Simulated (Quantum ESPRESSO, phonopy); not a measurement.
# KBr: pressure against volume, fitted and tested on a withheld row

System: KBr, 1 K and 1 Br in the cell, space group Fm-3m. From the study “Grüneisen parameters and expansion of KBr (Fm-3m)”.

Method: DFT PBE, scalar-relativistic, plane waves, GBRV ultrasoft pseudopotentials (Quantum ESPRESSO 7.5). Settings shared by all rows: cutoff 40 Ry. The printed pressures lie 0.54 GPa below −dE/dV of the same runs on average, in a series that spans 1.4 GPa: energy and stress disagree, as they do when the basis is incomplete, so the pressures are not converged, and volume, bulk modulus and expansion from the fit are rough. The supercell is 7.9 Å across at its narrowest and was not tested against a larger one: only its own wavevectors are exact, and acoustic branches between them, with the entropy at low temperature, can be off.

Computed values, one withheld:

| volume (Å³/atom) | pressure (GPa) |
| --- | --- |
| 35.484 | ? |
| 36.208 | 0.025 |
| 36.932 | -0.271 |
| 37.656 | -0.535 |
| 38.38 | -0.770 |
| 39.286 | -1.029 |

Q: What pressure should the row at volume = 35.484 Å³/atom hold? Fit a suitable law to the other rows.

**Law.** The bulk modulus is B = −dP/d ln V, and it changes with volume, so the pressure is fitted as a parabola in u = ln(V/37.656). In symbols, P = c0 + c1 u + c2 u², with pressure in GPa.

**Fit.** Least squares on 5 rows gives c0 = -0.53482, c1 = -13.0096 and c2 = 32.0262.

| volume (Å³/atom) | u | computed | fit | computed − fit |
| --- | --- | --- | --- | --- |
| 36.208 | -0.039212 | 0.025 | 0.0246 | 0.0004 |
| 36.932 | -0.019414 | -0.271 | -0.2702 | -0.0008 |
| 37.656 | 0 | -0.535 | -0.5348 | -0.0002 |
| 38.38 | 0.019044 | -0.770 | -0.7710 | 0.0010 |
| 39.286 | 0.042376 | -1.029 | -1.0286 | -0.0004 |

At V = 37.656, where u = 0, the slope gives B = −dP/d ln V = 13 GPa. The fit crosses zero pressure at u = -0.0376, V = 36.27 Å³/atom.

**Prediction.** At volume = 35.484 Å³/atom, u = -0.05941, so the law predicts 0.3511 GPa. The computed value is 0.357 GPa, 0.0059 above the prediction (1.7 % of it). The row lies beyond the fitted rows, so this is an extrapolation. The miss is 9.3 times the rms residual of the fit, 0.0006.

Measured cost of this study's runs, whether or not they are used above (PBE, KBr, cutoff 40 Ry), on shared hosts:

| program | run | atoms | k-mesh | supercell | hardware | runs | wall time |
| --- | --- | --- | --- | --- | --- | --- | --- |
| Quantum ESPRESSO's pw.x | SCF | 2 | 6×6×6 | – | 4 MPI ranks of Arm Neoverse V2 | 1 | 3.5 s |
| Quantum ESPRESSO's pw.x | cell relaxation | 2 | 6×6×6 | – | 4 MPI ranks of Arm Neoverse V2 | 1 | 23 s |
| Quantum ESPRESSO's pw.x | SCF | 2 | 8×8×8 | – | 4 MPI ranks of Arm Neoverse V2 | 6 | 6.3 to 8 s each |
| Quantum ESPRESSO's ph.x | phonons by linear response | 2 | 8×8×8 | – | 4 MPI ranks of Arm Neoverse V2 | 6 | 78 to 95 s each |
| Quantum ESPRESSO's pw.x | SCF | 16 in the unit cell | 2×2×2 | 2×2×2 | 2 MPI ranks of Arm Neoverse V2 | 7 | 3.6 to 4.4 min each |

Each time is that of one step. Some steps read the files of earlier runs, which need not all be listed here.

[Hosts, paths, dates, database ids (printed as entryN), source tags and the programs' standing remarks are cut or masked in the printed files.]

[A step with changed settings may run another functional than the one named; its input shows which.]
